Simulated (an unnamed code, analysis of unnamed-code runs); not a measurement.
## Preparing TaAlO4 (C2/m) as a host crystal

Aim: the runs on the perfect crystal TaAlO4 (C2/m) that a defect calculation needs first.

Method: plane-wave PAW DFT, LDA; single point of the host's primitive cell on a dense mesh, in the first sound run; inputs show where later runs differ, in the unnamed code.

### Step 1. The starting structure

It takes space group C2/m (No. 12, monoclinic). The conventional cell has a = 12.052 Å, b = 3.750 Å, c = 6.403 Å, α = 90.00°, β = 107.73°, γ = 90.00°. Nearest to Ta lie 6 O at 1.80 to 2.24 Å. Nearest to Al lie 6 O at 1.80 to 1.96 Å. O has 1 Al at 1.94 Å and 2 Ta at 1.95 Å nearest. O has 1 Al at 1.83 Å and 2 Ta at 1.88 to 2.24 Å nearest. O has 1 Ta at 1.80 Å and 1 Al at 1.80 Å nearest. O has 3 Al at 1.92 to 1.96 Å and 1 Ta at 2.14 Å nearest. Farther neighbours and most contacts between anions are not listed.

### Step 2. Primitive cell on a dense mesh

A dense mesh gives the host's converged energy, against which the supercell's sampling is tested.

File dense/input.yaml:

```yaml
crystal:
  lattice:
    - [6.0258864312, -1.8749536626, 0.0010164962]
    - [6.0258864312, 1.8749536626, 0.0010164962]
    - [-1.9513891094, 0.0, 6.0985647023]
  atoms:
    - { symbol: Ta, position: [0.1059371375, 0.1059371375, 0.2319801853] }
    - { symbol: Ta, position: [0.8940628625, 0.8940628625, 0.7680198147] }
    - { symbol: Al, position: [0.2008245146, 0.2008245146, 0.8209690478] }
    - { symbol: Al, position: [0.7991754854, 0.7991754854, 0.1790309522] }
    - { symbol: O, position: [0.6420509559, 0.6420509559, 0.2019629003] }
    - { symbol: O, position: [0.3579490441, 0.3579490441, 0.7980370997] }
    - { symbol: O, position: [0.0578199708, 0.0578199708, 0.8660203206] }
    - { symbol: O, position: [0.9421800292, 0.9421800292, 0.1339796794] }
    - { symbol: O, position: [0.8586415088, 0.8586415088, 0.4736912788] }
    - { symbol: O, position: [0.1413584912, 0.1413584912, 0.5263087212] }
    - { symbol: O, position: [0.737372956, 0.737372956, 0.8578353783] }
    - { symbol: O, position: [0.262627044, 0.262627044, 0.1421646217] }
basis:
  ecutwfc: 420
  xc_grid: 2
hamiltonian:
  xc: lda
kpoints:
  mp_grid: { grid: [8, 8, 5] }
scf:
  occupations: { method: fermi_dirac, width: 0.01 }
  max_iter: 80
```

Launch:

```sh
$ dft run input.yaml --threads 4 --pin off --max-ram 7536MiB --backend cpu --events-out ev --progress --plain --runs-dir out
```

Numbers of over 12 decimals in the logs are rounded to 6 here.

The log of the run:

```text
Engine: dft, x86_64-unknown-linux-gnu
Pseudopotentials: kind: paw
Pseudopotential: Ta, paw, valence charge 13, recommended cutoff 420 eV (normal), Ta.paw
Pseudopotential: Al, paw, valence charge 3, recommended cutoff 420 eV (normal), Al.paw
Pseudopotential: O, paw, valence charge 6, recommended cutoff 420 eV (normal), O.paw
Functional definition: SPW92
  exchange = slater_x
  correlation = pw_c
Crystal: 12 atoms, lattice volume = 137.814 Å³
Basis set: ecut = 420 eV, 2713 PW (Γ), exchange–correlation on 90×90×90 points (8 copies of the dense FFT grid, shifted against one another)
Bands: 52, of which v1, the nominal top of the filled ones, is band 40 counted from 1 (39 counted from 0)
Symmetry: 4 space group operations
Space group: C2/m (ITA 12), of the structure as read, at distance tolerance 5.2e-5 Å
k-points: 93 of 320
Non-local potential: Ta, projectors of the file, l = 0: 3, l = 1: 2, l = 2: 2, l = 3: 1
Non-local potential: Al, projectors of the file, l = 0: 2, l = 1: 2, l = 2: 1
Non-local potential: O, projectors of the file, l = 0: 2, l = 1: 2, l = 2: 1
PAW form: soft (Blöchl's): semilocal exchange-correlation on the pseudo side does not see the compensation charge
PAW frozen core: Ta, regenerated for the run's functional, and the local potential with it (the file was generated under x = pbe(κ = 0.804, μ = 0.219515), c = pbe(β = 0.066725))
PAW frozen core: Al, regenerated for the run's functional, and the local potential with it (the file was generated under x = pbe(κ = 0.804, μ = 0.219515), c = pbe(β = 0.066725))
PAW frozen core: O, regenerated for the run's functional, and the local potential with it (the file was generated under x = pbe(κ = 0.804, μ = 0.219515), c = pbe(β = 0.066725))
PAW one-centre angular grid: Ta, 590 points (default); XC on 64 Gauss nodes
PAW one-centre angular grid: Al, 110 points (default); XC on 64 Gauss nodes
PAW one-centre angular grid: O, 110 points (default); XC on 64 Gauss nodes
Initial density: superposition of atomic densities (neutral atoms: chi_scale 0, normalization atom), corrected by the library's trained network
Initial wavefunctions: pseudopotential atomic-orbital guess
Functional: x = slater, c = lda
SCF iter   1: F=—  HF=-24849.266287 eV  |F-HF|=—  |Δ(HF+E_count)|=         —  Δρ=1.86e-2  dr2=4.57e-1  ethr=1.77e-3  ⟨swp⟩=6.4  Hψ=20134  notcnv=0  defer=89
preconditioner: auto → Resta (q_TF=auto, 2.492 Å⁻¹)  ε∞=4.7  [insulator: Δε(μ)=3.872 eV  Ē_g=13.076 eV  σ=0.010 eV  W_gap=1.00  n_scr=36 (ndim 8)  ℏωp=25.3 eV  f_vac=0.096  D(μ)=0.00/eV (n_scr^D=0)  ε∞_Penn≈4.7]
SCF iter   2: F=—  HF=-24849.161859 eV  |F-HF|=—  |Δ(HF+E_count)|=   1.04e-1  Δρ=5.85e-3  dr2=2.75e-2  ethr=5.71e-4  ⟨swp⟩=2.0  Hψ=8318  notcnv=0  defer=535
SCF iter   3: F=—  HF=-24849.155857 eV  |F-HF|=—  |Δ(HF+E_count)|=   6.00e-3  Δρ=2.30e-3  dr2=4.37e-3  ethr=3.44e-5  ⟨swp⟩=2.2  Hψ=7283  notcnv=0  defer=70
automatic band count: iteration 3 solves 47 bands in place of 52: the levels show a gap, and the empty bands left out lie too high to hold charge; the band table lists the bands solved (type scf.n_extra_bands for more)
SCF iter   4: F=—  HF=-24849.154942 eV  |F-HF|=—  |Δ(HF+E_count)|=   9.15e-4  Δρ=1.11e-3  dr2=1.45e-3  ethr=5.46e-6  ⟨swp⟩=2.0  Hψ=7235  notcnv=0  defer=70
SCF iter   5: F=—  HF=-24849.154624 eV  |F-HF|=—  |Δ(HF+E_count)|=   3.18e-4  Δρ=1.88e-4  dr2=5.12e-5  ethr=1.81e-6  ⟨swp⟩=2.0  Hψ=7127  notcnv=0  defer=70
SCF iter   6: F=—  HF=-24849.154597 eV  |F-HF|=—  |Δ(HF+E_count)|=   2.70e-5  Δρ=1.38e-4  dr2=2.35e-5  ethr=6.40e-8  ⟨swp⟩=2.0  Hψ=7228  notcnv=0  defer=70
SCF iter   7: F=—  HF=-24849.154594 eV  |F-HF|=—  |Δ(HF+E_count)|=   3.40e-6  Δρ=3.24e-5  dr2=2.28e-6  ethr=2.94e-8  ⟨swp⟩=2.0  Hψ=6927  notcnv=0  defer=70
SCF iter   8: F=—  HF=-24849.154594 eV  |F-HF|=—  |Δ(HF+E_count)|=   3.72e-7  Δρ=1.31e-5  dr2=3.10e-7  ethr=2.86e-9  ⟨swp⟩=2.0  Hψ=6500  notcnv=0  defer=70
SCF iter   9: F=-24849.154594 eV  HF=-24849.154594 eV  |F-HF|=2.32e-8  |Δ(HF+E_count)|=   6.17e-8  Δρ=7.13e-6  dr2=7.12e-8  ethr=1.72e-10  ⟨swp⟩=3.0  Hψ=9516  notcnv=0
SCF 1 converged in 9 iterations: F = -24849.154594 eV  dr2 = 7.12e-8
  greatest PAW one-centre occupation: 1.000 electrons in one spin orbital (limit 2), on the Ta atom at site 1 (counted from 0), in its partial waves of l = 0
SCF converged after 9 iterations
Free energy (F): -24849.154594 eV
Harris-Foulkes:  -24849.154594 eV  (|F-HF|=2.32e-8)
Internal energy: -24849.154594 eV  (E = F + TS)
E sigma→0 (E₀):  -24849.154594 eV
Fermi energy:    8.711480 eV
--- Per-component energies (eV) ---
  E_band       = -527.290097
  E_kinetic    = 2189.260410
  E_local      = -5461.874178  (includes V_loc(G=0)·N_el)
  E_nonlocal   = 461.767951
  E_hartree    = 2021.725518
  E_xc         = -1094.629214
  E_vxc        = -1215.557064  (∫ρ·V_xc dr)
  E_paw        = -18366.507422  (= ΣΔE_a)
  E_vpaw       = -544.361341  (= ΣTr[D̂ρ^β])
  E_aug_tail   = 0.020589  (compensation charges beyond the density's cutoff)
  E_ewald      = -4600.322859
  E_core_change = 1.404611  (= ΣΔE_core)
  E_smearing   = -0.000000  (= −TS)
  E_closure    = 0.000000  (closes the sum)
  Σ components = -24849.154594   (vs F -24849.154594, Δ=0.00e0)
```

Elapsed: 2.1 s, on 4 threads of AMD EPYC 9R45, shared host; peak memory 0.84 GiB; 8 s of CPU time.

Reading the cycles: dr2 is the Hartree energy of the density residual (eV), the measure of convergence; HF is the Harris–Foulkes estimate of the energy, which meets the free energy F at convergence.

### Step 3. Self-consistent run

This step: plane-wave PAW DFT, LDA; single point of the defect-free supercell, a test of its k-points (unnamed code).

System of this step: TaAlO4 (C2/m). The structure is monoclinic, space group C2/m (No. 12). Conventional cell: a = 12.052 Å, b = 3.750 Å, c = 6.403 Å, α = 90.00°, β = 107.73°, γ = 90.00°. Nearest to Ta lie 6 O at 1.80 to 2.24 Å. Nearest to Al lie 6 O at 1.80 to 1.96 Å. Nearest to O lie 1 Al at 1.94 Å and 2 Ta at 1.95 Å. Nearest to O lie 1 Al at 1.83 Å and 2 Ta at 1.88 to 2.24 Å. Nearest to O lie 1 Ta at 1.80 Å and 1 Al at 1.80 Å. Nearest to O lie 3 Al at 1.92 to 1.96 Å and 1 Ta at 2.14 Å. Farther neighbours and most contacts between anions are not listed.

File pristine.sampling/input.yaml:

```yaml
crystal:
  lattice:
    - [0.0, -7.4998146504, 0.0]
    - [-6.0258864312, 1.8749536626, -0.0010164962]
    - [1.9513891094, 0.0, -6.0985647023]
  atoms:
    - { symbol: Ta, position: [0.4470314312, 0.788125725, 0.7680198147] }
    - { symbol: Ta, position: [0.0529685688, 0.211874275, 0.2319801853] }
    - { symbol: Al, position: [0.3995877427, 0.5983509707, 0.1790309522] }
    - { symbol: Al, position: [0.1004122573, 0.4016490293, 0.8209690478] }
    - { symbol: O, position: [0.178974522, 0.7158980881, 0.7980370997] }
    - { symbol: O, position: [0.321025478, 0.2841019119, 0.2019629003] }
    - { symbol: O, position: [0.4710900146, 0.8843600584, 0.1339796794] }
    - { symbol: O, position: [0.0289099854, 0.1156399416, 0.8660203206] }
    - { symbol: O, position: [0.0706792456, 0.2827169825, 0.5263087212] }
    - { symbol: O, position: [0.4293207544, 0.7172830175, 0.4736912788] }
    - { symbol: O, position: [0.131313522, 0.5252540879, 0.1421646217] }
    - { symbol: O, position: [0.368686478, 0.4747459121, 0.8578353783] }
    - { symbol: Ta, position: [0.9470314312, 0.788125725, 0.7680198147] }
    - { symbol: Ta, position: [0.5529685688, 0.211874275, 0.2319801853] }
    - { symbol: Al, position: [0.8995877427, 0.5983509707, 0.1790309522] }
    - { symbol: Al, position: [0.6004122573, 0.4016490293, 0.8209690478] }
    - { symbol: O, position: [0.678974522, 0.7158980881, 0.7980370997] }
    - { symbol: O, position: [0.821025478, 0.2841019119, 0.2019629003] }
    - { symbol: O, position: [0.9710900146, 0.8843600584, 0.1339796794] }
    - { symbol: O, position: [0.5289099854, 0.1156399416, 0.8660203206] }
    - { symbol: O, position: [0.5706792456, 0.2827169825, 0.5263087212] }
    - { symbol: O, position: [0.9293207544, 0.7172830175, 0.4736912788] }
    - { symbol: O, position: [0.631313522, 0.5252540879, 0.1421646217] }
    - { symbol: O, position: [0.868686478, 0.4747459121, 0.8578353783] }
basis:
  ecutwfc: 420
  xc_grid: 2
hamiltonian:
  xc: lda
kpoints:
  mp_grid: { grid: [1, 1, 1] }
scf:
  occupations: { method: fermi_dirac, width: 0.01 }
  max_iter: 80
```

The log of the run:

```text
[...]
Crystal: 24 atoms, lattice volume = 275.628 Å³
Basis set: ecut = 420 eV, 5393 PW (Γ), exchange–correlation on 108×90×90 points (8 copies of the dense FFT grid, shifted against one another)
Bands: 104, of which v1, the nominal top of the filled ones, is band 80 counted from 1 (79 counted from 0)
Symmetry: 4 space group operations
[...]
k-points: 1
[...]
SCF iter   1: F=—  HF=-49698.351017 eV  |F-HF|=—  |Δ(HF+E_count)|=         —  Δρ=2.03e-2  dr2=1.07e0  ethr=1.77e-3  ⟨swp⟩=6.0  Hψ=412  notcnv=0  defer=10
[...]
SCF iter   9: F=-49698.092919 eV  HF=-49698.092919 eV  |F-HF|=1.69e-8  |Δ(HF+E_count)|=   1.17e-7  Δρ=4.46e-6  dr2=6.22e-8  ethr=1.72e-10  ⟨swp⟩=2.0  Hψ=161  notcnv=0
SCF 1 converged in 9 iterations: F = -49698.092919 eV  dr2 = 6.22e-8
[...]
SCF converged after 9 iterations
Free energy (F): -49698.092919 eV
[...]
Internal energy: -49698.092919 eV  (E = F + TS)
E sigma→0 (E₀):  -49698.092919 eV
Fermi energy:    8.780464 eV
[...]
```

Elapsed: 0.4 s, on 4 threads; peak memory 0.44 GiB; 1.1 s of CPU time.

Numbers from this step:

| Quantity | Value |
| --- | --- |
| energy over dense mesh | 0.009011 eV/atom |

### Step 4. Defect free supercell relaxed from its symmetric sites

This cell, the one that will hold the defects, is built from the relaxed host. Its coarser k-points can move the atoms a little, so it is relaxed from the symmetric sites, as the reference for the test of stability.

This step: plane-wave PAW DFT, LDA; relaxation of the defect-free supercell from its symmetric sites (unnamed code).

pristine.symmetric/input.yaml, as its differences from pristine.sampling/input.yaml of step 3:

```diff
@@ -40 +40,12 @@
   max_iter: 80
+output:
+  forces: true
+relax:
+  f_tol: 0.01
+  max_steps: 60
+  escape_saddle: false
+checkpoint:
+  write: "../pristine.symmetric.run"
+  compress: false
+  write_wavefunctions: false
+  write_every: 100000
```

The log of the run:

```text
[... repeated set-up lines and file paths are left out, and long positions are rounded to six places ...]
[...]
Crystal: 24 atoms, lattice volume = 275.628 Å³
Basis set: ecut = 420 eV, 5393 PW (Γ), exchange–correlation on 108×90×90 points (8 copies of the dense FFT grid, shifted against one another)
Bands: 104, of which v1, the nominal top of the filled ones, is band 80 counted from 1 (79 counted from 0)
Symmetry: 4 space group operations
[...]
k-points: 1
[...]
SCF iter   1: F=—  HF=-49698.351017 eV  |F-HF|=—  |Δ(HF+E_count)|=         —  Δρ=2.03e-2  dr2=1.07e0  ethr=1.77e-3  ⟨swp⟩=6.0  Hψ=412  notcnv=0  defer=10
[...]
SCF iter   8: F=-49698.092919 eV  HF=-49698.092919 eV  |F-HF|=2.21e-8  |Δ(HF+E_count)|=   2.62e-7  Δρ=9.17e-6  dr2=3.76e-7  ethr=1.56e-9  ⟨swp⟩=4.0  Hψ=319  notcnv=0
SCF 1 converged in 8 iterations: F = -49698.092919 eV  dr2 = 3.76e-7
[...]
relax step   1: F+E_penalty+E_count = -49698.09291895 eV  Δ(F+E_penalty+E_count) = +0.000e0 eV  max|allowed force component| = 8.834e-1 eV/Å  Δτ_max = 0.0000 Å  (8 SCF iters, dr2 threshold 2.50e-6 eV, accepted)
[... the SCF cycles and remarks between the steps are left out from here to the last step ...]
relax step   2: F+E_penalty+E_count = -49698.22040848 eV  Δ(F+E_penalty+E_count) = -1.275e-1 eV  max|allowed force component| = 2.630e-1 eV/Å  Δτ_max = 0.0486 Å  (6 SCF iters, dr2 threshold 4.88e-5 eV, accepted)
relax step   3: F+E_penalty+E_count = -49698.27425794 eV  Δ(F+E_penalty+E_count) = -5.385e-2 eV  max|allowed force component| = 1.009e-1 eV/Å  Δτ_max = 0.0502 Å  (6 SCF iters, dr2 threshold 4.32e-6 eV, accepted)
relax step   4: F+E_penalty+E_count = -49698.28137578 eV  Δ(F+E_penalty+E_count) = -7.118e-3 eV  max|allowed force component| = 7.972e-2 eV/Å  Δτ_max = 0.0171 Å  (6 SCF iters, dr2 threshold 9.01e-7 eV, accepted)
relax step   5: F+E_penalty+E_count = -49698.27703496 eV  Δ(F+E_penalty+E_count) = +4.341e-3 eV  max|allowed force component| = 1.276e-1 eV/Å  Δτ_max = 0.0175 Å  (6 SCF iters, dr2 threshold 9.35e-7 eV, rejected (line search))
relax step   6: F+E_penalty+E_count = -49698.28276700 eV  Δ(F+E_penalty+E_count) = -1.391e-3 eV  max|allowed force component| = 4.594e-2 eV/Å  Δτ_max = 0.0063 Å  (7 SCF iters, accepted)
relax step   7: F+E_penalty+E_count = -49698.28295546 eV  Δ(F+E_penalty+E_count) = -1.885e-4 eV  max|allowed force component| = 2.512e-2 eV/Å  Δτ_max = 0.0021 Å  (4 SCF iters, dr2 threshold 7.01e-7 eV, accepted)
relax step   8: F+E_penalty+E_count = -49698.28250608 eV  Δ(F+E_penalty+E_count) = +4.494e-4 eV  max|allowed force component| = 2.614e-2 eV/Å  Δτ_max = 0.0059 Å  (6 SCF iters, dr2 threshold 1.89e-7 eV, rejected (line search))
SCF iter   1: F=—  HF=-49698.283117 eV  |F-HF|=—  |Δ(HF+E_count)|=         —  Δρ=4.98e-4  dr2=3.02e-4  ethr=1.92e-6  ⟨swp⟩=3.0  Hψ=209  notcnv=0  defer=20
[...]
SCF iter   6: F=-49698.283029 eV  HF=-49698.283029 eV  |F-HF|=1.94e-8  |Δ(HF+E_count)|=   1.52e-8  Δρ=3.41e-6  dr2=2.92e-8  ethr=6.25e-11  ⟨swp⟩=4.0  Hψ=326  notcnv=0
SCF 9 converged in 6 iterations: F = -49698.283029 eV  dr2 = 2.92e-8
relax step   9: F+E_penalty+E_count = -49698.28302905 eV  Δ(F+E_penalty+E_count) = -7.360e-5 eV  max|allowed force component| = 4.282e-3 eV/Å  Δτ_max = 0.0011 Å  (6 SCF iters, accepted)
SCF converged after 6 iterations
Free energy (F): -49698.283029 eV
[...]
Internal energy: -49698.283029 eV  (E = F + TS)
E sigma→0 (E₀):  -49698.283029 eV
Fermi energy:    8.837272 eV
[...]
--- Forces (eV/Å), atoms counted from 1 ---
  atom   1  Ta     0.00207392     0.00147402    -0.00015393
  atom   2  Ta    -0.00207392    -0.00147402     0.00015393
  atom   3  Al    -0.00428215    -0.00042349    -0.00045285
  atom   4  Al     0.00428215     0.00042349     0.00045285
  atom   5  O     -0.00162386    -0.00121265     0.00022767
  atom   6  O      0.00162386     0.00121265    -0.00022767
  atom   7  O      0.00368146    -0.00082566     0.00102954
  atom   8  O     -0.00368146     0.00082566    -0.00102954
  atom   9  O     -0.00089459    -0.00000776    -0.00190803
  atom  10  O      0.00089459     0.00000776     0.00190803
  atom  11  O     -0.00025288     0.00139453     0.00052698
  atom  12  O      0.00025288    -0.00139453    -0.00052698
  atom  13  Ta     0.00207392     0.00147402    -0.00015393
  atom  14  Ta    -0.00207392    -0.00147402     0.00015393
  atom  15  Al    -0.00428215    -0.00042349    -0.00045285
  atom  16  Al     0.00428215     0.00042349     0.00045285
  atom  17  O     -0.00162386    -0.00121265     0.00022767
  atom  18  O      0.00162386     0.00121265    -0.00022767
  atom  19  O      0.00368146    -0.00082566     0.00102954
  atom  20  O     -0.00368146     0.00082566    -0.00102954
  atom  21  O     -0.00089459    -0.00000776    -0.00190803
  atom  22  O      0.00089459     0.00000776     0.00190803
  atom  23  O     -0.00025288     0.00139453     0.00052698
  atom  24  O      0.00025288    -0.00139453    -0.00052698
  max |Σ_I F_I| component: 1.08e-18 eV/Å
--- Relaxed structure (9 steps of the walk, 7 accepted, 0 SCFs on fresh bases) ---
  F+E_penalty+E_count = -49698.28302905 eV   max|allowed force component| = 4.282e-3 eV/Å
  atoms:
    - { symbol: Ta, position: [0.444927, 0.790694, 0.764158] }
    - { symbol: Ta, position: [0.055073, 0.209306, 0.235842] }
    - { symbol: Al, position: [0.397937, 0.594101, 0.175719] }
    - { symbol: Al, position: [0.102063, 0.405899, 0.824281] }
    - { symbol: O, position: [0.179379, 0.723246, 0.802085] }
    - { symbol: O, position: [0.320621, 0.276754, 0.197915] }
    - { symbol: O, position: [0.468457, 0.886221, 0.137504] }
    - { symbol: O, position: [0.031543, 0.113779, 0.862496] }
    - { symbol: O, position: [0.077661, 0.301119, 0.530774] }
    - { symbol: O, position: [0.422339, 0.698881, 0.469226] }
    - { symbol: O, position: [0.130372, 0.523257, 0.139015] }
    - { symbol: O, position: [0.369628, 0.476743, 0.860985] }
    - { symbol: Ta, position: [0.944927, 0.790694, 0.764158] }
    - { symbol: Ta, position: [0.555073, 0.209306, 0.235842] }
    - { symbol: Al, position: [0.897937, 0.594101, 0.175719] }
    - { symbol: Al, position: [0.602063, 0.405899, 0.824281] }
    - { symbol: O, position: [0.679379, 0.723246, 0.802085] }
    - { symbol: O, position: [0.820621, 0.276754, 0.197915] }
    - { symbol: O, position: [0.968457, 0.886221, 0.137504] }
    - { symbol: O, position: [0.531543, 0.113779, 0.862496] }
    - { symbol: O, position: [0.577661, 0.301119, 0.530774] }
    - { symbol: O, position: [0.922339, 0.698881, 0.469226] }
    - { symbol: O, position: [0.630372, 0.523257, 0.139015] }
    - { symbol: O, position: [0.869628, 0.476743, 0.860985] }
```

The job ended after 2.7 s (4 threads; peak memory 0.46 GiB).

Relaxation path:

```tsv
step	energy less that of the first step (eV)	largest force component (eV/Å)
1	0.0000	0.8834
2	-0.1275	0.2630
3	-0.1813	0.1009
4	-0.1885	0.0797
5	-0.1841	0.1276
6	-0.1898	0.0459
7	-0.1900	0.0251
8	-0.1896	0.0261
9	-0.1901	0.0043
```

Relaxation steps 5, 8 were tried and not accepted.

The run keeps the 4 symmetry operations that it works with, so distortions that break them were not tested.

The atoms that moved most (Å):

```tsv
atom	dx	dy	dz	length
O21	-0.102	-0.018	-0.027	0.107
O9	-0.102	-0.018	-0.027	0.107
O22	0.102	0.018	0.027	0.107
O10	0.102	0.018	0.027	0.107
O17	-0.036	0.011	-0.025	0.045
O5	-0.036	0.011	-0.025	0.045
O18	0.036	-0.011	0.025	0.045
O6	0.036	-0.011	0.025	0.045
```

Final coordinates:

```xyz
24
Lattice="0.0000 -7.4998 0.0000 -6.0259 1.8750 -0.0010 1.9514 0.0000 -6.0986" Properties=species:S:1:pos:R:3 pbc="T T T"
Ta   -3.2735   -1.8544   -4.6611
Ta   -0.8010   -0.0206   -1.4385
Al   -3.2371   -1.8705   -1.0722
Al   -0.8374   -0.0044   -5.0273
O    -2.7930    0.0107   -4.8923
O    -1.2815   -1.8857   -1.2073
O    -5.0719   -1.8517   -0.8395
O     0.9974   -0.0232   -5.2601
O    -0.7788   -0.0179   -3.2373
O    -3.2957   -1.8571   -2.8623
O    -2.8818    0.0033   -0.8483
O    -1.1927   -1.8783   -5.2513
Ta   -3.2735   -5.6043   -4.6611
Ta   -0.8010   -3.7705   -1.4385
Al   -3.2371   -5.6205   -1.0722
Al   -0.8374   -3.7543   -5.0273
O    -2.7930   -3.7392   -4.8923
O    -1.2815   -5.6356   -1.2073
O    -5.0719   -5.6016   -0.8395
O     0.9974   -3.7731   -5.2601
O    -0.7788   -3.7678   -3.2373
O    -3.2957   -5.6070   -2.8623
O    -2.8818   -3.7466   -0.8483
O    -1.1927   -5.6282   -5.2513
```

The relaxation ends 7.9 meV an atom lower, with a largest force component of 0.0043 eV/Å.

(Continued in part 2 of 2.)

[Logs are printed without paths, hosts, clocks, repeated set-up lines and the standing remarks that a program may print on its own settings, such as how far it seeks lower states.]

[Hosts, paths, dates, database ids (printed as entryN), source tags and the programs' standing remarks are cut or masked in the printed files.]

[Runs of the host that timed out are not shown.]

[For some hosts the program warned that the k-mesh of the response run may be too coarse for force constants and the static dielectric constant; such warnings are not always shown.]
